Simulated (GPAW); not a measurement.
**CsI (Pm-3m): dielectric function**

What do local fields and a kernel do to the response of CsI (Pm-3m)?

Program: GPAW 26.7.0. Level of theory: LDA and many-body steps on it, plane waves. Results are calculated unless marked as measured.

**1. The structure**

Symmetry: Pm-3m, No. 221, cubic system. The conventional cell has a = 4.567 Å, b = 4.567 Å, c = 4.567 Å, α = 90.00°, β = 90.00°, γ = 90.00°. Cs has 8 I at 3.95 Å nearest. I has 8 Cs at 3.95 Å nearest. Farther neighbours and most contacts between anions are not listed.

Structure file:

```cif
data_structure
_symmetry_space_group_name_H-M 'Pm-3m'
_symmetry_Int_Tables_number 221
_cell_length_a 4.5667
_cell_length_b 4.5667
_cell_length_c 4.5667
_cell_angle_alpha 90.000
_cell_angle_beta 90.000
_cell_angle_gamma 90.000
_cell_volume 95.24
loop_
_atom_site_label
_atom_site_type_symbol
_atom_site_symmetry_multiplicity
_atom_site_Wyckoff_symbol
_atom_site_fract_x
_atom_site_fract_y
_atom_site_fract_z
_atom_site_occupancy
Cs1 Cs 1 a 0.00000 0.00000 0.00000 1
I1 I 1 b 0.50000 0.50000 0.50000 1
```

The cell and positions come from the Crystallography Open Database and are kept as given unless a step says otherwise. Spin-orbit coupling is left out unless a step names it.

**2. Empty states on the mesh, 6×6×6 mesh, 126 bands**

This step: GPAW 26.7.0; DFT, LDA, plane waves, PAW.

The sums over transitions need many empty states on a uniform mesh; this step solves for them.

Input file run.py:

```python
import json
import numpy as np
from gpaw.mpi import world
from gpaw import GPAW

calc = GPAW('gs.gpw').fixed_density(kpts={'size': (6, 6, 6), 'gamma': True},
    nbands=147,
    convergence={'bands': 126},
    txt='nscf.txt')
calc.write('full.gpw', mode='all')
res = {}
kpts = calc.get_ibz_k_points()
res['kpts'] = kpts
res['eigenvalues'] = [calc.get_eigenvalues(kpt=k) for k in range(len(kpts))]
res['n_electrons'] = calc.get_number_of_electrons()

if world.rank == 0:
    with open('result.json', 'w') as f:
        json.dump(res, f, default=lambda x: x.tolist())
```

Run with:

```sh
$ mpirun -n 8 gpaw python run.py
```

Numbers of over 12 decimals in the logs are rounded to 6 here.

Log:

```text
Diagonalizing LCAO Hamiltonian
Converting LCAO to pw mode
convergence criteria:
- Maximum integral of absolute [eigenst]ate change: 4e-08 eV^2 / valence electron
maximum number of iterations: 100

SCF iterations
|iter     |     time |      energy | eigst |  dens |
|iter:   1|  |             | +4.33 |       |
|iter:   2|  |             | +3.14 |       |
|iter:   3|  |             | +2.01 |       |
[...]
|iter:  13|  |             | -6.56 |       |
|iter:  14|  |             | -7.06 |       |
|iter:  15|  |             | -7.46c|       |
SCF steps: 15
  __  _  _
 | _ |_)|_||  |
 |__||  | ||/\| - 26.7.0

Input parameters:
  mode=PW(ecut=450.000000),
  convergence={'bands': 126},
  gpts=array([24, 24, 24]),
  kpts=MonkhorstPack(size=(6, 6, 6), gamma=True),
  maxiter=100,
  nbands=147,
  occupations=Occupations(name='fermi-dirac', width=0.001, fixmagmom=False),
  parallel={},
  xc=XC(name='LDA')
# Writing to full.gpw (mode='all')
  [... matrices ...]

timing:  # [seconds]
  Total: 0.187  # ━━━━━━━━━━━━━━━━━━━━━━━━━━━━━━━━━━━━━━━━━━━━━━━━━━━━━━━━━━━
```

Wall time 29 s (8 MPI ranks of Intel Xeon Platinum 8259CL at 2.50GHz (Skylake/Cascade Lake), shared host); peak memory 1.4 GiB.

This step gave:

| Quantity | Value |
| --- | --- |
| gap | 3.533 eV |
| k of the valence top | 0.5, 0.5, 0 |
| k of the conduction bottom | 0, 0, 0 |
| least direct gap | 3.623 eV |
| k points computed | 20 |
| lowest point of the top converged band, above the valence top | 58.9638 eV |

On this mesh the gap is 3.533 eV.

**3. RPA response**

The response function is computed on a frequency grid, with local fields up to the given cutoff.

This step: linear response, RPA, on LDA, plane waves, PAW.

Input file run.py:

```python
import json
import numpy as np
from gpaw.mpi import world
from gpaw.response.df import DielectricFunction

df = DielectricFunction('full.gpw',
    ecut=50,
    nbands=126,
    eta=0.2,
    frequencies={'type': 'nonlinear', 'domega0': 0.05, 'omega2': 10.0},
    intraband=False,
    txt='df.txt')
res = {'optical': {}, 'eels': []}
for d in 'x':
    y0, y = df.get_dielectric_function(direction=d, xc='RPA', filename=None)
    res['optical'][d] = [y0.real, y0.imag, y.real, y.imag]
res['w'] = df.get_frequencies()
for q_c in [[0.1666666667, 0, 0], [0.5, 0, 0], [0.8333333333, 0, 0], [1.1666666667, 0, 0]]:
    res['eels'].append(df.get_eels_spectrum(q_c=q_c, xc='RPA', filename=None))

if world.rank == 0:
    with open('result.json', 'w') as f:
        json.dump(res, f, default=lambda x: x.tolist())
```

Run with:

```sh
$ mpirun -n 8 gpaw python run.py
```

Log:

```text
Using integrator: PointIntegrator
NonLinearFrequencyDescriptor(from 0.000 to 85.992 eV, 378 points)
Nonperiodic BCs:  [False False False]
Using integrator: PointIntegrator
NonLinearFrequencyDescriptor(from 0.000 to 85.992 eV, 378 points)
Nonperiodic BCs:  [False False False]

Calculating chi0 body with:
    Ground state adapter containing:
    Number of spins: 1
    Number of kpoints: 216
    Number of irreducible kpoints: 20
    Number of completely occupied states: 8
    Number of partially occupied states: 8
    Occupied states memory: 1.6875 M / cpu

    Linear response parametrization:
    q_c: [0.0, 0.0, 0.0]
    Number of frequency points: 378
    Planewave cutoff: 50.0
    Number of bands: 126
    Number of planewaves: 81
    Broadening (eta): 0.2
    comm.size: 8
    kncomm.size: 8
    blockcomm.size: 1

    Memory estimate of potentially large arrays:
        chi0_wGG: 37.842682 M / cpu
Integrating chi0 body.

Symmetries of q_c:
    Direct symmetries (Uq -> q): 48
    Indirect symmetries (TUq -> q): 0
In total 48 allowed symmetries.

  [... matrices ...]
20 groups of equivalent kpoints. 90.740741% reduction.

Integral kind: spectral function

Calculating chi0 optical extensions with:
    Ground state adapter containing:
    Number of spins: 1
    Number of kpoints: 216
    Number of irreducible kpoints: 20
    Number of completely occupied states: 8
    Number of partially occupied states: 8
    Occupied states memory: 1.6875 M / cpu

    Linear response parametrization:
    Number of frequency points: 378
    Planewave cutoff: 50.0
    Number of bands: 126
    Number of planewaves: 81
    Broadening (eta): 0.2
Integrating chi0 head and wings.

Symmetries of q_c:
    Direct symmetries (Uq -> q): 48
    Indirect symmetries (TUq -> q): 0
In total 48 allowed symmetries.

  [... matrices ...]
20 groups of equivalent kpoints. 90.740741% reduction.

Integral kind: spectral function wings

Calculating chi0 body with:
    Ground state adapter containing:
    Number of spins: 1
    Number of kpoints: 216
    Number of irreducible kpoints: 20
    Number of completely occupied states: 8
    Number of partially occupied states: 8
    Occupied states memory: 1.6875 M / cpu

    Linear response parametrization:
    q_c: [0.1666666667, 0.0, 0.0]
    Number of frequency points: 378
    Planewave cutoff: 50.0
    Number of bands: 126
    Number of planewaves: 81
    Broadening (eta): 0.2
    comm.size: 8
    kncomm.size: 8
    blockcomm.size: 1

    Memory estimate of potentially large arrays:
        chi0_wGG: 37.842682 M / cpu
Integrating chi0 body.

Symmetries of q_c:
    Direct symmetries (Uq -> q): 8
    Indirect symmetries (TUq -> q): 0
In total 8 allowed symmetries.

  [... matrices ...]
60 groups of equivalent kpoints. 72.222222% reduction.

Integral kind: spectral function

[... 3 further calls ...]
```

It took 20 s on 8 MPI ranks; peak memory 2.7 GiB.

This step gave:

```yaml
eps_at_zero_frequency: 3.205
the_same_without_local_fields: 3.866
```

The static value is 3.21.

The ε₂ has structure finer than the step of the table below, so its rows give means over 1 eV, whole bins alone (the curve runs from 0 to 39.8 eV). Peaks (eV: height): xx, no local fields 5.8: 6.56, 7.2: 5.12, 12.0: 2.87; xx, local fields 6.0: 4.80, 7.6: 4.14, 12.2: 1.90.

RPA, broadening 0.2 eV. The ε₂ by photon energy; means over each step:

| photon energy (eV) | xx, no local fields | xx, local fields |
| --- | --- | --- |
| 1 | 0.0282 | 0.0203 |
| 2 | 0.0714 | 0.0511 |
| 3 | 0.209 | 0.155 |
| 4 | 1.08 | 0.781 |
| 5 | 3.84 | 2.44 |
| 6 | 5.38 | 3.89 |
| 7 | 4.56 | 3.05 |
| 8 | 2.73 | 3.10 |
| 9 | 1.38 | 1.30 |
| 10 | 1.61 | 1.12 |
| 11 | 1.97 | 1.62 |
| 12 | 2.60 | 1.79 |
| 13 | 2.33 | 1.40 |
| 14 | 2.27 | 1.18 |
| 15 | 1.74 | 1.30 |
| 16 | 0.774 | 0.926 |
| 17 | 1.02 | 0.685 |
| 18 | 0.690 | 0.878 |
| 19 | 0.388 | 0.755 |
| 20 | 0.328 | 0.525 |
| 21 | 0.293 | 0.400 |
| 22 | 0.274 | 0.407 |
| 23 | 0.237 | 0.369 |
| 24 | 0.195 | 0.331 |
| 25 | 0.180 | 0.331 |
| 26 | 0.135 | 0.318 |
| 27 | 0.113 | 0.264 |
| 28 | 0.0967 | 0.244 |
| 29 | 0.0842 | 0.223 |
| 30 | 0.0722 | 0.203 |
| 31 | 0.0625 | 0.172 |
| 32 | 0.0507 | 0.146 |
| 33 | 0.0434 | 0.122 |
| 34 | 0.0479 | 0.123 |
| 35 | 0.0400 | 0.128 |
| 36 | 0.0300 | 0.0886 |
| 37 | 0.0260 | 0.0658 |
| 38 | 0.0263 | 0.0657 |
| 39 | 0.0243 | 0.0615 |

The loss function, xx has structure finer than the step of the table below, so its rows give means over 1 eV, whole bins alone (the curve runs from 0 to 39.8 eV). Peaks (eV: height): 9.0: 0.738, 16.4: 1.20, 20.4: 1.31.

Optical limit, local fields. Loss function, xx against energy loss; means over each step:

| energy loss (eV) | loss function, xx |
| --- | --- |
| 1 | 0.00189 |
| 2 | 0.00430 |
| 3 | 0.0101 |
| 4 | 0.0348 |
| 5 | 0.0813 |
| 6 | 0.179 |
| 7 | 0.227 |
| 8 | 0.337 |
| 9 | 0.656 |
| 10 | 0.424 |
| 11 | 0.377 |
| 12 | 0.442 |
| 13 | 0.631 |
| 14 | 0.656 |
| 15 | 0.642 |
| 16 | 1.03 |
| 17 | 0.856 |
| 18 | 0.781 |
| 19 | 1.12 |
| 20 | 1.25 |
| 21 | 0.988 |
| 22 | 0.854 |
| 23 | 0.779 |
| 24 | 0.705 |
| 25 | 0.644 |
| 26 | 0.665 |
| 27 | 0.565 |
| 28 | 0.521 |
| 29 | 0.458 |
| 30 | 0.422 |
| 31 | 0.361 |
| 32 | 0.301 |
| 33 | 0.232 |
| 34 | 0.220 |
| 35 | 0.239 |
| 36 | 0.165 |
| 37 | 0.116 |
| 38 | 0.109 |
| 39 | 0.0995 |

The -Im 1/eps(q) has structure finer than the step of the table below, so its rows give means over 2 eV, whole bins alone (the curve runs from 0 to 39.8 eV). Peaks (eV: height): q = 0.229 1/A 8.8: 0.730, 16.4: 1.15, 19.4: 1.34; q = 0.688 1/A 9.0: 0.558, 15.6: 0.871, 20.4: 1.05; q = 1.147 1/A 22.2: 0.956, 25.8: 0.842; q = 1.605 1/A 22.6: 0.576, 25.8: 0.605, 31.2: 0.547.

RPA, local fields; q along the first reciprocal vector. The -Im 1/eps(q) by energy loss; means over each step:

| energy loss (eV) | q = 0.229 1/A | q = 0.688 1/A | q = 1.147 1/A | q = 1.605 1/A |
| --- | --- | --- | --- | --- |
| 2 | 0.00396 | 0.00273 | 0.00187 | 0.00121 |
| 4 | 0.0263 | 0.0102 | 0.00722 | 0.00589 |
| 6 | 0.156 | 0.0821 | 0.0544 | 0.0498 |
| 8 | 0.381 | 0.287 | 0.143 | 0.0641 |
| 10 | 0.455 | 0.381 | 0.244 | 0.101 |
| 12 | 0.466 | 0.381 | 0.309 | 0.157 |
| 14 | 0.625 | 0.550 | 0.400 | 0.239 |
| 16 | 0.919 | 0.771 | 0.531 | 0.331 |
| 18 | 0.843 | 0.824 | 0.639 | 0.371 |
| 20 | 1.23 | 1.02 | 0.713 | 0.463 |
| 22 | 0.897 | 0.892 | 0.821 | 0.506 |
| 24 | 0.732 | 0.777 | 0.675 | 0.468 |
| 26 | 0.656 | 0.701 | 0.720 | 0.564 |
| 28 | 0.498 | 0.506 | 0.541 | 0.508 |
| 30 | 0.393 | 0.374 | 0.419 | 0.485 |
| 32 | 0.264 | 0.282 | 0.356 | 0.443 |
| 34 | 0.198 | 0.203 | 0.254 | 0.335 |
| 36 | 0.137 | 0.151 | 0.190 | 0.281 |
| 38 | 0.0850 | 0.110 | 0.143 | 0.223 |

**4. ALDA response**

This step: linear response, ALDA, on LDA, plane waves, PAW.

run.py, as its differences from that of step 3:

```diff
@@ -14,7 +14,7 @@
 for d in 'x':
-    y0, y = df.get_dielectric_function(direction=d, xc='RPA', filename=None)
+    y0, y = df.get_dielectric_function(direction=d, xc='ALDA', filename=None)
     res['optical'][d] = [y0.real, y0.imag, y.real, y.imag]
 res['w'] = df.get_frequencies()
-for q_c in [[0.1666666667, 0, 0], [0.5, 0, 0], [0.8333333333, 0, 0], [1.1666666667, 0, 0]]:
-    res['eels'].append(df.get_eels_spectrum(q_c=q_c, xc='RPA', filename=None))
+for q_c in [[0.8333333333, 0, 0]]:
+    res['eels'].append(df.get_eels_spectrum(q_c=q_c, xc='ALDA', filename=None))
```

Run with:

```sh
$ mpirun -n 8 gpaw python run.py
```

Log:

```text
Using integrator: PointIntegrator
NonLinearFrequencyDescriptor(from 0.000 to 85.992 eV, 378 points)
Nonperiodic BCs:  [False False False]
Using integrator: PointIntegrator
NonLinearFrequencyDescriptor(from 0.000 to 85.992 eV, 378 points)
Nonperiodic BCs:  [False False False]

Calculating chi0 body with:
    Ground state adapter containing:
    Number of spins: 1
    Number of kpoints: 216
    Number of irreducible kpoints: 20
    Number of completely occupied states: 8
    Number of partially occupied states: 8
    Occupied states memory: 1.6875 M / cpu

    Linear response parametrization:
    q_c: [0.0, 0.0, 0.0]
    Number of frequency points: 378
    Planewave cutoff: 50.0
    Number of bands: 126
    Number of planewaves: 81
    Broadening (eta): 0.2
    comm.size: 8
    kncomm.size: 8
    blockcomm.size: 1

    Memory estimate of potentially large arrays:
        chi0_wGG: 37.842682 M / cpu
Integrating chi0 body.

Symmetries of q_c:
    Direct symmetries (Uq -> q): 48
    Indirect symmetries (TUq -> q): 0
In total 48 allowed symmetries.

  [... matrices ...]
20 groups of equivalent kpoints. 90.740741% reduction.

Integral kind: spectral function

Calculating chi0 optical extensions with:
    Ground state adapter containing:
    Number of spins: 1
    Number of kpoints: 216
    Number of irreducible kpoints: 20
    Number of completely occupied states: 8
    Number of partially occupied states: 8
    Occupied states memory: 1.6875 M / cpu

    Linear response parametrization:
    Number of frequency points: 378
    Planewave cutoff: 50.0
    Number of bands: 126
    Number of planewaves: 81
    Broadening (eta): 0.2
Integrating chi0 head and wings.

Symmetries of q_c:
    Direct symmetries (Uq -> q): 48
    Indirect symmetries (TUq -> q): 0
[...]
(l,m)   max weight  avg weight  included
      (0,0)   1.00000000  0.99999983  yes
      (1,-1)  0.00000000  0.00000000  yes
      (1,0)   0.00000000  0.00000000  yes
[...]
In total: 1.000000 of the surface norm square is covered on average
      In total: 1.000000 of the surface norm square could be covered on average

    RSHE of atom 1
      (l,m)   max weight  avg weight  included
[...]
In total: 1.0 of the surface norm square is covered on average
      In total: 1.0 of the surface norm square could be covered on average

  [... matrices ...]

Calculating chi0 body with:
    Ground state adapter containing:
    Number of spins: 1
    Number of kpoints: 216
    Number of irreducible kpoints: 20
    Number of completely occupied states: 8
    Number of partially occupied states: 8
    Occupied states memory: 1.6875 M / cpu

    Linear response parametrization:
    q_c: [0.8333333333, 0.0, 0.0]
    Number of frequency points: 378
    Planewave cutoff: 50.0
    Number of bands: 126
    Number of planewaves: 81
    Broadening (eta): 0.2
    comm.size: 8
    kncomm.size: 8
    blockcomm.size: 1

    Memory estimate of potentially large arrays:
        chi0_wGG: 37.842682 M / cpu
Integrating chi0 body.

Symmetries of q_c:
    Direct symmetries (Uq -> q): 8
    Indirect symmetries (TUq -> q): 0
In total 8 allowed symmetries.

  [... matrices ...]
60 groups of equivalent kpoints. 72.222222% reduction.

Integral kind: spectral function

Calculating ALDA kernel
Calculating f(G)
    Calculating PAW corrections

    RSHE of atom 0
      (l,m)   max weight  avg weight  included
[...]
[... further lines of this kind ...]
      In total: 1.000000 of the surface norm square is covered on average
      In total: 1.000000 of the surface norm square could be covered on average

    RSHE of atom 1
      (l,m)   max weight  avg weight  included
[...]
(4,-2)  0.00000000  0.00000000  yes
      (4,-1)  0.00000000  0.00000000  yes
      In total: 1.0 of the surface norm square is covered on average
      In total: 1.0 of the surface norm square could be covered on average
```

Wall time 14 s (8 MPI ranks); peak memory 2.7 GiB.

Numbers from this step:

| Property | Result |
| --- | --- |
| ε at zero frequency | 3.462 |
| the same without local fields | 3.866 |

The static value is 3.46.

The ε₂ has structure finer than the step of the table below, so its rows give means over 2 eV, whole bins alone (the curve runs from 0 to 39.8 eV). Peaks (eV: height): xx, no local fields 5.8: 6.56, 7.2: 5.12, 12.0: 2.87; xx, local fields 5.8: 5.44, 7.6: 4.19, 11.6: 2.10.

ALDA, broadening 0.2 eV. The ε₂ by photon energy; means over each step:

| photon energy (eV) | xx, no local fields | xx, local fields |
| --- | --- | --- |
| 2 | 0.0786 | 0.0688 |
| 4 | 1.30 | 1.18 |
| 6 | 4.97 | 4.02 |
| 8 | 2.95 | 2.74 |
| 10 | 1.61 | 1.33 |
| 12 | 2.40 | 1.86 |
| 14 | 2.25 | 1.34 |
| 16 | 0.968 | 0.936 |
| 18 | 0.716 | 0.870 |
| 20 | 0.328 | 0.472 |
| 22 | 0.270 | 0.374 |
| 24 | 0.202 | 0.309 |
| 26 | 0.140 | 0.264 |
| 28 | 0.0985 | 0.201 |
| 30 | 0.0719 | 0.165 |
| 32 | 0.0510 | 0.121 |
| 34 | 0.0459 | 0.108 |
| 36 | 0.0305 | 0.0736 |
| 38 | 0.0258 | 0.0568 |

**5. RPA response, local-field cutoff (6×6×6 mesh, 126 bands, screening to 100 eV, broadening 0.2 eV)**

This step: linear response, RPA, on LDA, plane waves, PAW.

run.py, as its differences from that of step 4:

```diff
@@ -6,3 +6,3 @@
 df = DielectricFunction('full.gpw',
-    ecut=50,
+    ecut=100,
     nbands=126,
@@ -14,3 +14,3 @@
 for d in 'x':
-    y0, y = df.get_dielectric_function(direction=d, xc='ALDA', filename=None)
+    y0, y = df.get_dielectric_function(direction=d, xc='RPA', filename=None)
     res['optical'][d] = [y0.real, y0.imag, y.real, y.imag]
@@ -18,3 +18,3 @@
 for q_c in [[0.8333333333, 0, 0]]:
-    res['eels'].append(df.get_eels_spectrum(q_c=q_c, xc='ALDA', filename=None))
+    res['eels'].append(df.get_eels_spectrum(q_c=q_c, xc='RPA', filename=None))
```

Run with:

```sh
$ mpirun -n 8 gpaw python run.py
```

Log:

```text
Using integrator: PointIntegrator
NonLinearFrequencyDescriptor(from 0.000 to 85.992 eV, 378 points)
Nonperiodic BCs:  [False False False]
Using integrator: PointIntegrator
NonLinearFrequencyDescriptor(from 0.000 to 85.992 eV, 378 points)
Nonperiodic BCs:  [False False False]

Calculating chi0 body with:
    Ground state adapter containing:
    Number of spins: 1
    Number of kpoints: 216
    Number of irreducible kpoints: 20
    Number of completely occupied states: 8
    Number of partially occupied states: 8
    Occupied states memory: 1.6875 M / cpu

    Linear response parametrization:
    q_c: [0.0, 0.0, 0.0]
    Number of frequency points: 378
    Planewave cutoff: 100.0
    Number of bands: 126
    Number of planewaves: 203
    Broadening (eta): 0.2
    comm.size: 8
    kncomm.size: 8
    blockcomm.size: 1

    Memory estimate of potentially large arrays:
        chi0_wGG: 237.686188 M / cpu
Integrating chi0 body.

Symmetries of q_c:
    Direct symmetries (Uq -> q): 48
    Indirect symmetries (TUq -> q): 0
In total 48 allowed symmetries.

  [... matrices ...]
20 groups of equivalent kpoints. 90.740741% reduction.

Integral kind: spectral function

Calculating chi0 optical extensions with:
    Ground state adapter containing:
    Number of spins: 1
    Number of kpoints: 216
    Number of irreducible kpoints: 20
    Number of completely occupied states: 8
    Number of partially occupied states: 8
    Occupied states memory: 1.6875 M / cpu

    Linear response parametrization:
    Number of frequency points: 378
    Planewave cutoff: 100.0
    Number of bands: 126
    Number of planewaves: 203
    Broadening (eta): 0.2
Integrating chi0 head and wings.

Symmetries of q_c:
    Direct symmetries (Uq -> q): 48
    Indirect symmetries (TUq -> q): 0
In total 48 allowed symmetries.

  [... matrices ...]
20 groups of equivalent kpoints. 90.740741% reduction.

Integral kind: spectral function wings

Calculating chi0 body with:
    Ground state adapter containing:
    Number of spins: 1
    Number of kpoints: 216
    Number of irreducible kpoints: 20
    Number of completely occupied states: 8
    Number of partially occupied states: 8
    Occupied states memory: 1.6875 M / cpu

    Linear response parametrization:
    q_c: [0.8333333333, 0.0, 0.0]
    Number of frequency points: 378
    Planewave cutoff: 100.0
    Number of bands: 126
    Number of planewaves: 223
    Broadening (eta): 0.2
    comm.size: 8
    kncomm.size: 8
    blockcomm.size: 1

    Memory estimate of potentially large arrays:
        chi0_wGG: 286.828033 M / cpu
Integrating chi0 body.

Symmetries of q_c:
    Direct symmetries (Uq -> q): 8
    Indirect symmetries (TUq -> q): 0
In total 8 allowed symmetries.

  [... matrices ...]
60 groups of equivalent kpoints. 72.222222% reduction.

Integral kind: spectral function
```

Run time: 21 s. Hardware: 8 MPI ranks; peak memory 6.7 GiB.

This step gave:

| Item | Value |
| --- | --- |
| ε at zero frequency | 3.198 |
| the same without local fields | 3.866 |

The static value is 3.20.

[end of part 1 of 2]

[Paths, hosts, dates, memory and timing lines, banners, echoed tables and standing remarks are left out of the program output.]

[Logs are printed without paths, hosts, clocks, repeated set-up lines and the standing remarks that a program may print on its own settings, such as how far it seeks lower states.]

[Runs of the session that timed out or met a known fault of the program may be left out.]

[Hosts, paths, dates, database ids (printed as entryN), source tags and the programs' standing remarks are cut or masked in the printed files.]
